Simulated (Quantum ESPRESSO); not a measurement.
# InP (F-43m): phonons by level of theory, part 3 of 4

How much do the vibrations of InP (F-43m) move from one level of theory to another?

Quantum ESPRESSO 7.5; DFT LDA, scalar-relativistic, plane waves, PseudoDojo norm-conserving pseudopotentials.

So far, highest optical zone-centre mode (no LO-TO term) (cm⁻¹): step 6 (modes with the sum rule) 304.

The database entry behind the starting cell differs from later determinations by our own check (0.1 to 0.3 % short, probably kX units), so it need not match the best structure at ambient conditions.

### 10. Linear response at Γ, PBE, PseudoDojo NC

Level of this step: DFT PBE, scalar-relativistic, plane waves, PseudoDojo norm-conserving pseudopotentials (Quantum ESPRESSO).

It starts from a fresh copy of the ground state of step 9.

Input file ph.in:

```
phonons
&inputph
   prefix = 'x'
   outdir = './tmp'
   fildyn = 'g.dyn'
   tr2_ph = 1.0d-18
   epsil = .true.
/
0.000000000000 0.000000000000 0.000000000000
```

Started as:

```console
$ OMP_NUM_THREADS=1 mpirun -n 4 ph.x -nk 4 -in ph.in > ph.out
```

The log of the run:

```text
[banners, grids, parts of the stress and lines that vanish by symmetry left out]
[banner, memory and clock lines left out]
Program PHONON v.7.5

[...]
Exchange-correlation= PBE
                           (   1   4   3   4   0   0   0)
[...]
kinetic-energy cut-off    =      70.0000  Ry
     charge density cut-off    =     280.0000  Ry
     convergence threshold     =      1.0E-18
[...]
Exchange-correlation= PBE
                           (   1   4   3   4   0   0   0)
[...]
q = (   0.0000000   0.0000000   0.0000000 )
     25 Sym.Ops. (with q -> -q+G )
     G cutoff =  449.9727  (  28325 G-vectors)     FFT grid: ( 45, 45, 45)
     number of k points=    47
[...]
Mode symmetry, T_d (-43m)  point group:
[...]
Dielectric constant
[...]
End of electric fields calculation
          Dielectric constant in cartesian axis
          (      19.115352133      -0.000000000      -0.000000000 )
[...]
Ey  (       -0.00000        2.64229       -0.00000 )
      Ez  (       -0.00000       -0.00000        2.64229 )
           atom    2  P     Mean Z*:       -2.70523
      Ex  (       -2.70523        0.00000       -0.00000 )
      Ey  (       -0.00000       -2.70523        0.00000 )
      Ez  (        0.00000        0.00000       -2.70523 )
          Effective charges Sum: Mean:       -0.06294
[...]
Effective charges (d Force / dE) in cartesian axis with asr applied:
           atom    1  In    Mean Z*:        2.67376
[...]
atom    2  P     Mean Z*:       -2.67376
[...]
q = (    0.000000000   0.000000000   0.000000000 )
[...]
freq (    1) =      -0.059115 [THz] =      -1.971880 [cm-1]
     freq (    2) =      -0.059115 [THz] =      -1.971880 [cm-1]
     freq (    3) =      -0.059115 [THz] =      -1.971880 [cm-1]
     freq (    4) =       8.533196 [THz] =     284.636768 [cm-1]
     freq (    5) =       8.533196 [THz] =     284.636768 [cm-1]
     freq (    6) =       8.533196 [THz] =     284.636768 [cm-1]
[...]
Mode symmetry, T_d (-43m)  point group:
     freq (   1-   3) =         -2.0  [cm-1]   --> T_2  G_15 P_4   I+R
     freq (   4-   6) =        284.6  [cm-1]   --> T_2  G_15 P_4   I+R
```

The job ended after 11 min (4 MPI ranks of Intel Xeon at 2.50GHz (Skylake/Cascade Lake), shared host; 44 min of CPU time).

Read from the output:

```
miss of the charge sum rule                                       : 0.06294 e
largest acoustic frequency at the zone centre before the sum rule : -1.97 cm⁻¹
highest optical zone-centre mode (no LO-TO term)                  : 284.6 cm⁻¹
lowest optical zone-centre mode                                   : 284.6 cm⁻¹
mean high-frequency dielectric constant                           : 19.12
largest Born charge in size (third of the trace)                  : 2.705 e
```

Born charge (rows field, columns displacement), before the sum rule (e), principal values of the symmetric part by kind of site:

```tsv
atom	atoms with these values	low	middle	high	mean
In1	1	2.64	2.64	2.64	2.64
P2	1	-2.71	-2.71	-2.71	-2.71
```

In full for P2:

```
-2.71  0.00  0.00
 0.00 -2.71  0.00
 0.00  0.00 -2.71
```

The acoustic modes at Γ come out as far as 2.0 cm⁻¹ from zero, where they should vanish, a small numerical error; the Born charges miss their sum rule by 0.063 e, too much: mesh or cutoff is short for the field response.

### 11. Modes with the sum rule, PBE, PseudoDojo NC

Input file dynmat.in:

```
&input
   fildyn = 'g.dyn'
   asr = 'simple'
   fileig = 'dynmat.eig'
   lperm = .true.
/
```

Started as:

```console
$ dynmat.x -in dynmat.in > dynmat.out
```

The log of the run:

```text
[banners, grids, parts of the stress and lines that vanish by symmetry left out]
[banner, memory and clock lines left out]
Program DYNMAT v.7.5

     Reading Dynamical Matrix from file g.dyn
     ...Force constants read
     ...epsilon and Z* read
     A direction for q was not specified:TO-LO splitting will be absent

     Polarizability (A^3 units)
     multiply by 0.142077 for Clausius-Mossotti correction
        76.332086    0.000000   -0.000000
        -0.000000   76.332086   -0.000000
[...]
IR activities are in (D/A)^2/amu units

# mode   [cm-1]    [THz]      IR
    1     -0.00   -0.0000    0.0000
    2     -0.00   -0.0000    0.0000
    3     -0.00   -0.0000    0.0000
    4    284.64    8.5334    6.7615
    5    284.64    8.5334    6.7615
    6    284.64    8.5334    6.7615

Electronic dielectric permittivity tensor (relative, adimensional)
[...]
... with zone-center polar mode contributions
[...]
0.000000   22.476794    0.000000
         0.000000    0.000000   22.476794
```

The job ended after 0.74 s (1 thread).

This step gave:

```yaml
mean_static_dielectric_constant: 22.48
```

Unit eigenvectors of the mass-weighted matrix after the sum rule; no LO-TO term. Modes at Γ, with each element's share of the kinetic energy:

```tsv
mode	frequency (cm⁻¹)	symmetry	In %	P %
1	0.0	acoustic	79	21
2	0.0	acoustic	79	21
3	0.0	acoustic	79	21
4	284.6	T2	21	79
5	284.6	T2	21	79
6	284.6	T2	21	79
```

With PBE and PseudoDojo NC the highest optical mode lies at 285 cm⁻¹, -6.4 % from the first level, in a cell 7.3 % larger.

### 12. A frozen mode, PBE, PseudoDojo NC

The atoms are moved along one mode, by 0.015 Å at most in any Cartesian component, and the restoring forces give its frequency without the response code: a check of the response kernel of this functional.

Input file frozen.in:

```
&control
   calculation = 'scf'
   prefix = 'x'
   outdir = './tmp'
   pseudo_dir = './pseudo'
   tprnfor = .true.
/
&system
   ibrav = 0
   nat = 2
   ntyp = 2
   ecutwfc = 70.0
   occupations = 'fixed'
   nbnd = 11
/
&electrons
   conv_thr = 1.0d-11
   mixing_beta = 0.7
   electron_maxstep = 100
/
ATOMIC_SPECIES
 In    114.8180  In.upf
 P      30.9738  P.upf
CELL_PARAMETERS angstrom
     0.000000000    2.980437848    2.980437848
     2.980437848    0.000000000    2.980437848
     2.980437848    2.980437848    0.000000000
ATOMIC_POSITIONS crystal
 In     0.000678830  -0.000678830  -0.000678830
 P      0.247483591   0.252516409   0.252516409
K_POINTS automatic
 10 10 10 0 0 0
```

Started as:

```console
$ OMP_NUM_THREADS=1 mpirun -n 4 pw.x -nk 4 -in frozen.in > frozen.out
```

The log of the run:

```text
[banner, memory and clock lines left out]
Program PWSCF v.7.5

     Message from routine setup:
     using ibrav=0 with symmetry is DISCOURAGED, use correct ibrav instead

     G-vector sticks info

     bravais-lattice index     =            0
     lattice parameter (alat)  =       7.9651  a.u.
     unit-cell volume          =     357.3278 (a.u.)^3
     number of atoms/cell      =            2
     number of atomic types    =            2
     number of electrons       =        18.00
     number of Kohn-Sham states=           11
     kinetic-energy cutoff     =      70.0000  Ry
     charge density cutoff     =     280.0000  Ry
     scf convergence threshold =      1.0E-11
     mixing beta               =       0.7000
     number of iterations used =            8  plain     mixing
     Exchange-correlation= PBE
                           (   1   4   3   4   0   0   0)

     celldm(1)=   7.965150  celldm(2)=   0.000000  celldm(3)=   0.000000
     celldm(4)=   0.000000  celldm(5)=   0.000000  celldm(6)=   0.000000

     crystal axes: (cart. coord. in units of alat)
               a(1) = (   0.000000   0.707107   0.707107 )
               a(2) = (   0.707107   0.000000   0.707107 )
               a(3) = (   0.707107   0.707107   0.000000 )

     reciprocal axes: (cart. coord. in units 2 pi/alat)
               b(1) = ( -0.707107  0.707107  0.707107 )
               b(2) = (  0.707107 -0.707107  0.707107 )
               b(3) = (  0.707107  0.707107 -0.707107 )

     PseudoPot. # 1 for In read from file:
     ./pseudo/In.upf
     Pseudo is Norm-conserving + core correction, Zval = 13.0
     Using radial grid of 1964 points,  6 beta functions with:
                l(1) =   0
                l(2) =   0
                l(3) =   1
                l(4) =   1
                l(5) =   2
                l(6) =   2

     PseudoPot. # 2 for P  read from file:
     ./pseudo/P.upf
     Pseudo is Norm-conserving + core correction, Zval =  5.0
     Using radial grid of 1298 points,  6 beta functions with:
                l(1) =   0
                l(2) =   0
                l(3) =   1
                l(4) =   1
                l(5) =   2
                l(6) =   2

     atomic species   valence    mass     pseudopotential
     In               13.00   114.81800     In( 1.00)
     P                 5.00    30.97380     P ( 1.00)

      4 Sym. Ops. (no inversion) found

   Cartesian axes

     site n.     atom                  positions (alat units)
         1        In     tau(   1) = (  -0.0009600   0.0000000  -0.0000000  )
         2        P      tau(   2) = (   0.3571121   0.3535534   0.3535534  )

     number of k points=   171

     Number of k-points >= 100: set verbosity='high' to print them.

     Dense  grid:    28325 G-vectors     FFT dimensions: (  45,  45,  45)

     Initial potential from superposition of free atoms

     starting charge      17.9960, renormalised to      18.0000
     Starting wfcs are   13 randomized atomic wfcs

     per-process dynamical memory:    49.6 Mb

     Self-consistent Calculation

     iteration #  1     ecut=    70.00 Ry     beta= 0.70
     Davidson diagonalization with overlap
     ethr =  1.00E-02,  avg # of iterations =  3.6

     Threshold (ethr) on eigenvalues was too large:
     Diagonalizing with lowered threshold

     Davidson diagonalization with overlap
     ethr =  5.58E-04,  avg # of iterations =  1.8

     total energy              =    -146.75417415 Ry
     estimated scf accuracy    <       0.10217474 Ry

     iteration #  2     ecut=    70.00 Ry     beta= 0.70
     Davidson diagonalization with overlap
     ethr =  5.68E-04,  avg # of iterations =  2.3

     total energy              =    -146.78335115 Ry
     estimated scf accuracy    <       0.03277999 Ry

     iteration #  3     ecut=    70.00 Ry     beta= 0.70
     Davidson diagonalization with overlap
     ethr =  1.82E-04,  avg # of iterations =  2.0

     total energy              =    -146.78921015 Ry
     estimated scf accuracy    <       0.00064149 Ry

     iteration #  4     ecut=    70.00 Ry     beta= 0.70
     Davidson diagonalization with overlap
     ethr =  3.56E-06,  avg # of iterations =  7.0

     total energy              =    -146.78942606 Ry
     estimated scf accuracy    <       0.00024493 Ry

     iteration #  5     ecut=    70.00 Ry     beta= 0.70
     Davidson diagonalization with overlap
     ethr =  1.36E-06,  avg # of iterations =  2.0

     total energy              =    -146.78945003 Ry
     estimated scf accuracy    <       0.00001625 Ry

     iteration #  6     ecut=    70.00 Ry     beta= 0.70
     Davidson diagonalization with overlap
     ethr =  9.03E-08,  avg # of iterations =  3.9

     total energy              =    -146.78945507 Ry
     estimated scf accuracy    <       0.00000022 Ry

     iteration #  7     ecut=    70.00 Ry     beta= 0.70
     Davidson diagonalization with overlap
     ethr =  1.25E-09,  avg # of iterations =  4.8

     total energy              =    -146.78945538 Ry
     estimated scf accuracy    <       0.00000008 Ry

     iteration #  8     ecut=    70.00 Ry     beta= 0.70
     Davidson diagonalization with overlap
     ethr =  4.18E-10,  avg # of iterations =  2.0

     total energy              =    -146.78945538 Ry
     estimated scf accuracy    <       0.00000001 Ry

     iteration #  9     ecut=    70.00 Ry     beta= 0.70
     Davidson diagonalization with overlap
     ethr =  7.43E-11,  avg # of iterations =  3.3

     total energy              =    -146.78945539 Ry
     estimated scf accuracy    <          1.8E-09 Ry

     iteration # 10     ecut=    70.00 Ry     beta= 0.70
     Davidson diagonalization with overlap
     ethr =  1.02E-11,  avg # of iterations =  2.1

     total energy              =    -146.78945539 Ry
     estimated scf accuracy    <          1.1E-10 Ry

     iteration # 11     ecut=    70.00 Ry     beta= 0.70
     Davidson diagonalization with overlap
     ethr =  6.31E-13,  avg # of iterations =  4.4

     total energy              =    -146.78945539 Ry
     estimated scf accuracy    <          7.8E-11 Ry

     iteration # 12     ecut=    70.00 Ry     beta= 0.70
     Davidson diagonalization with overlap
     ethr =  4.33E-13,  avg # of iterations =  2.0

     End of self-consistent calculation

     Number of k-points >= 100: set verbosity='high' to print the bands.

     highest occupied, lowest unoccupied level (ev):     6.5427    6.9416

!    total energy              =    -146.78945539 Ry
     estimated scf accuracy    <          4.1E-13 Ry

     The total energy is the sum of the following terms:
     one-electron contribution =     -52.02275288 Ry
     hartree contribution      =      37.63189316 Ry
     xc contribution           =     -44.18246224 Ry
     ewald contribution        =     -88.21613343 Ry

     convergence has been achieved in  12 iterations

     Forces acting on atoms (cartesian axes, Ry/au):

     atom    1 type  1   force =     0.00538237   -0.00000000    0.00000000
     atom    2 type  2   force =    -0.00538237    0.00000000   -0.00000000

     Total force =     0.007612     Total SCF correction =     0.000002

     XML data file, charge density, pseudopotentials, collected wavefunctions
```

The job ended after 1.8 min (4 MPI ranks; 7.1 min of CPU time).

Read from the output:

* gap on the k-mesh: 0.3989 eV
* frequency from the forces: 284.6 cm⁻¹
* frequency from linear response: 284.6 cm⁻¹

The forces give 284.6 cm⁻¹ against 284.6 cm⁻¹ from linear response after the sum rule.

### 13. The LO-TO splitting (0 0 1)

Input file dynmat.in:

```
&input
   fildyn = 'g.dyn'
   asr = 'simple'
   fileig = 'dynmat.eig'
   q(1) = 0.0
   q(2) = 0.0
   q(3) = 1.0
/
```

Started as:

```console
$ dynmat.x -in dynmat.in > dynmat.out
```

The log of the run:

```text
[banner, memory and clock lines left out]
Program DYNMAT v.7.5

     Reading Dynamical Matrix from file g.dyn
     ...Force constants read
     ...epsilon and Z* read

     Polarizability (A^3 units)
     multiply by 0.142077 for Clausius-Mossotti correction
        76.332086    0.000000   -0.000000
        -0.000000   76.332086   -0.000000
        -0.000000   -0.000000   76.332086

     IR activities are in (D/A)^2/amu units

# mode   [cm-1]    [THz]      IR
    1     -0.00   -0.0000    0.0000
    2     -0.00   -0.0000    0.0000
    3     -0.00   -0.0000    0.0000
    4    284.64    8.5334    6.7615
    5    284.64    8.5334    6.7615
    6    308.66    9.2533    6.7615
```

It took 0.64 s on 1 thread.

Numbers from this step:

```
highest mode moved by the LO-TO term : 308.7 cm⁻¹
```

Zone-centre frequencies as printed; negative means imaginary. Modes:

```tsv
mode	frequency (cm⁻¹)
1	0
2	0
3	0
4	284.6
5	284.6
6	308.7
```

The field moves one mode, from 285 to 309 cm⁻¹; the others stay.

### 14. Relaxing the cell and atoms, PBEsol, PseudoDojo NC

The potential files change with the level, under the same file names as before.

This step: DFT PBEsol, scalar-relativistic, plane waves, PseudoDojo norm-conserving pseudopotentials (Quantum ESPRESSO 7.5).

Input file relax.in:

```
&control
   calculation = 'vc-relax'
   prefix = 'x'
   outdir = './tmp'
   pseudo_dir = './pseudo'
   tprnfor = .true.
   tstress = .true.
   forc_conv_thr = 2.0d-05
   etot_conv_thr = 1.0d-07
   nstep = 40
/
&system
   ibrav = 0
   nat = 2
   ntyp = 2
   ecutwfc = 84
   occupations = 'fixed'
   nbnd = 11
/
&electrons
   conv_thr = 1.0d-11
   mixing_beta = 0.7
   electron_maxstep = 100
/
&ions
/
&cell
   press_conv_thr = 0.2
/
ATOMIC_SPECIES
 In    114.8180  In.upf
 P      30.9738  P.upf
CELL_PARAMETERS angstrom
     0.000000000    2.911293188    2.911293188
     2.911293188    0.000000000    2.911293188
     2.911293188    2.911293188    0.000000000
ATOMIC_POSITIONS crystal
 In     0.000000000   0.000000000   0.000000000
 P      0.250000000   0.250000000   0.250000000
K_POINTS automatic
 8 8 8 0 0 0
```

Started as:

```console
$ OMP_NUM_THREADS=1 mpirun -n 4 pw.x -nk 4 -in relax.in > relax.out
```

The log of the run:

```text
[banners, grids, parts of the stress and lines that vanish by symmetry left out]
[banner, memory and clock lines left out]
Program PWSCF v.7.5

[...]
kinetic-energy cutoff     =      84.0000  Ry
     charge density cutoff     =     336.0000  Ry
     scf convergence threshold =      1.0E-11
[...]
energy convergence thresh.=      1.0E-07
     force convergence thresh. =      2.0E-05
     press convergence thresh. =      2.0E-01
     Exchange-correlation= PBESOL
                           (   1   4  10   8   0   0   0)
[...]
24 Sym. Ops. (no inversion) found
[...]
number of k points=    29
[...]
End of self-consistent calculation
[...]
highest occupied, lowest unoccupied level (ev):     7.2972    8.0170
!    total energy              =    -146.46712483 Ry
[...]
convergence has been achieved in  10 iterations
[...]
kinetic-energy cutoff     =      84.0000  Ry
     charge density cutoff     =     336.0000  Ry
     scf convergence threshold =      1.0E-13
[...]
press convergence thresh. =      2.0E-01
     Exchange-correlation= PBESOL
                           (   1   4  10   8   0   0   0)
[...]
24 Sym. Ops. (no inversion) found
[...]
number of k points=    29
[...]
c_bands:  1 eigenvalues not converged
[...]
End of self-consistent calculation
[...]
highest occupied, lowest unoccupied level (ev):     6.9102    7.4683
!    total energy              =    -146.46784448 Ry
[...]
convergence has been achieved in  14 iterations
[...]
atom    1 type  1   force =     0.00000000    0.00000000    0.00000000
     atom    2 type  2   force =    -0.00000000   -0.00000000   -0.00000000
     Total force =     0.000000     Total SCF correction =     0.000000
[...]
total   stress  (Ry/bohr**3)                   (kbar)     P=        0.02
[...]
XML data file, charge density, pseudopotentials, collected wavefunctions
```

Run time: 1.8 min. Hardware: 4 MPI ranks; 7.1 min of CPU time.

Step by step:

```tsv
step	energy less that of the first step (eV)	largest force (eV/Å)	pressure (GPa)	volume (Å³)
1	0.0000	0.0000	2.14	49.35
2	-0.0058	0.0000	1.33	49.89
3	-0.0092	0.0000	0.48	50.49
4	-0.0098	0.0000	0.02	50.84
5	-0.0098	0.0000	0.00	50.85
6	-0.0098	0.0000	0.00	50.85
```

```tsv
conventional cell, symmetrised	before	after	change
a (Å)	5.823	5.881	+1.0 %
b (Å)	5.823	5.881	+1.0 %
c (Å)	5.823	5.881	+1.0 %
volume (Å³/atom)	24.68	25.43	+3.0 %
```

Final coordinates:

```xyz
2
Lattice="0.0000 2.9405 2.9405 2.9405 0.0000 2.9405 2.9405 2.9405 0.0000" Properties=species:S:1:pos:R:3 pbc="T T T"
In    0.0000    0.0000    0.0000
P     1.4703    1.4703    1.4703
```

Read from the output:

- volume per atom: 25.43 Å³
- pressure: 0.002 GPa
- gap on the k-mesh: 0.5581 eV

The volume changes by +3.0 % from the cell with which this run began.

### 15. Ground state, PBEsol, PseudoDojo NC

Input file scf.in:

```
&control
   calculation = 'scf'
   prefix = 'x'
   outdir = './tmp'
   pseudo_dir = './pseudo'
   tprnfor = .true.
   tstress = .true.
/
&system
   ibrav = 0
   nat = 2
   ntyp = 2
   ecutwfc = 70.0
   occupations = 'fixed'
   nbnd = 11
/
&electrons
   conv_thr = 1.0d-12
   mixing_beta = 0.7
   electron_maxstep = 100
/
ATOMIC_SPECIES
 In    114.8180  In.upf
 P      30.9738  P.upf
CELL_PARAMETERS angstrom
     0.000000000    2.940509663    2.940509663
     2.940509663    0.000000000    2.940509663
     2.940509663    2.940509663    0.000000000
ATOMIC_POSITIONS crystal
 In     0.000000000   0.000000000   0.000000000
 P      0.250000000   0.250000000   0.250000000
K_POINTS automatic
 10 10 10 0 0 0
```

Started as:

```console
$ OMP_NUM_THREADS=1 mpirun -n 4 pw.x -nk 4 -in scf.in > scf.out
```

The log of the run:

```text
[banners, grids, parts of the stress and lines that vanish by symmetry left out]
[banner, memory and clock lines left out]
Program PWSCF v.7.5

[...]
kinetic-energy cutoff     =      70.0000  Ry
     charge density cutoff     =     280.0000  Ry
     scf convergence threshold =      1.0E-12
[...]
Exchange-correlation= PBESOL
                           (   1   4  10   8   0   0   0)
[...]
24 Sym. Ops. (no inversion) found
[...]
number of k points=    47
[...]
End of self-consistent calculation
[...]
highest occupied, lowest unoccupied level (ev):     6.9088    7.4675
!    total energy              =    -146.46795030 Ry
[...]
convergence has been achieved in  11 iterations
[...]
atom    1 type  1   force =     0.00000000    0.00000000    0.00000000
     atom    2 type  2   force =     0.00000000   -0.00000000   -0.00000000
     Total force =     0.000000     Total SCF correction =     0.000000
[...]
total   stress  (Ry/bohr**3)                   (kbar)     P=        0.07
[...]
XML data file, charge density, pseudopotentials, collected wavefunctions
```

It took 30 s on 4 MPI ranks; 2 min of CPU time.

Numbers from this step:

```
pressure          : 0.007000 GPa
gap on the k-mesh : 0.5587 eV
```

[end of part 3 of 4]

[Host names and launcher messages were left out of these logs when they were recorded.]

[Logs are printed without paths, hosts, clocks, repeated set-up lines and the standing remarks that a program may print on its own settings, such as how far it seeks lower states.]

[Hosts, paths, dates, database ids (printed as entryN), source tags and the programs' standing remarks are cut or masked in the printed files.]
